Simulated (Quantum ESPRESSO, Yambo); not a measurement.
Related calculations, starting from SiO2 (Quartz).

```xyz
9
Lattice="4.9158 0.0000 0.0000 -2.4579 4.2572 0.0000 0.0000 0.0000 5.4091" Properties=species:S:1:pos:R:3 pbc="T T T"
Si    2.6068    0.0000    1.8030
Si   -1.3034    2.2576    3.6061
Si    1.1545    1.9996    0.0000
O    -0.2994    1.7633    4.7654
O     1.0805    3.1163    1.1594
O    -0.7811    3.6348    2.9624
O     1.6768    0.6224    0.6437
O     2.1585    2.4939    4.2497
O     3.5384    1.1409    2.4467
```

The cell and positions come from the Crystallography Open Database and are kept as given unless a step says otherwise.

G0W0 on LDA (3×3×2 mesh, Godby-Needs plasmon pole) with the bands raised and the other setting held. Program: Yambo 5.3.0.

| run | 1000 / bands | G0W0 gap (eV) |
| --- | --- | --- |
| 496 bands, screening to 122.5 eV | 2.016 | 8.881 |
| 361 bands, screening to 122.5 eV | 2.77 | 8.850 |
| 143 bands, screening to 122.5 eV | 6.993 | 8.731 |
| 83 bands, screening to 122.5 eV | 12.05 | 8.755 |
| 51 bands, screening to 122.5 eV | 19.61 | 9.097 |

Fit the values against 1000 / bands by a straight line and predict the withheld run, 243 bands, screening to 122.5 eV (1000 / bands = 4.115). How good is the prediction?

Least squares: the means are x = 8.687 and y = 8.863 eV; Σ(x − x̄)(y − ȳ) = 2.383 and Σ(x − x̄)² = 212.9, so the slope is 0.01119.

G0W0: 8.766 +0.01119 x eV, with an r.m.s. residual of 0.108 eV. It predicts 8.812 eV; the run gave 8.798 eV, a miss of −0.014 eV, 4 % of the range of the series. The miss is well under the scatter of the fit, which is partly luck.

With all rows in place the slope between neighbours lies between -0.04117 and +0.0453, so the series is no line and its intercept is not to be trusted.

Bands and cutoff are coupled, so one setting never gives the basis limit.

Limits: not at the basis limit; coarse k mesh.

Measured cost of this study's runs, whether or not they are used above (LDA, SiO2, 9 atoms, cutoff 72 Ry), on shared hosts:

| program | run | k-mesh | bands | screening cutoff | frequencies | hardware | wall time |
| --- | --- | --- | --- | --- | --- | --- | --- |
| Quantum ESPRESSO's pw.x | SCF | 6×6×4 | – | – | – | 4 MPI ranks of Arm Neoverse V1 | 92 s |
| Quantum ESPRESSO's pw.x | states at fixed density | 3×3×2 | 496 | – | – | 4 MPI ranks of Arm Neoverse V1 | 2.6 min |

Each time is that of one step. Some steps read the files of earlier runs, which need not all be listed here.

[Paths, hosts, dates, memory and timing lines, banners, echoed tables and standing remarks are left out of the program output.]

[Logs are printed without paths, hosts, clocks, repeated set-up lines and the standing remarks that a program may print on its own settings, such as how far it seeks lower states.]

[Runs of the session that timed out or met a known fault of the program may be left out.]

[Hosts, paths, dates, database ids (printed as entryN), source tags and the programs' standing remarks are cut or masked in the printed files.]

[This study's Quantum ESPRESSO runs used version 7.5.]
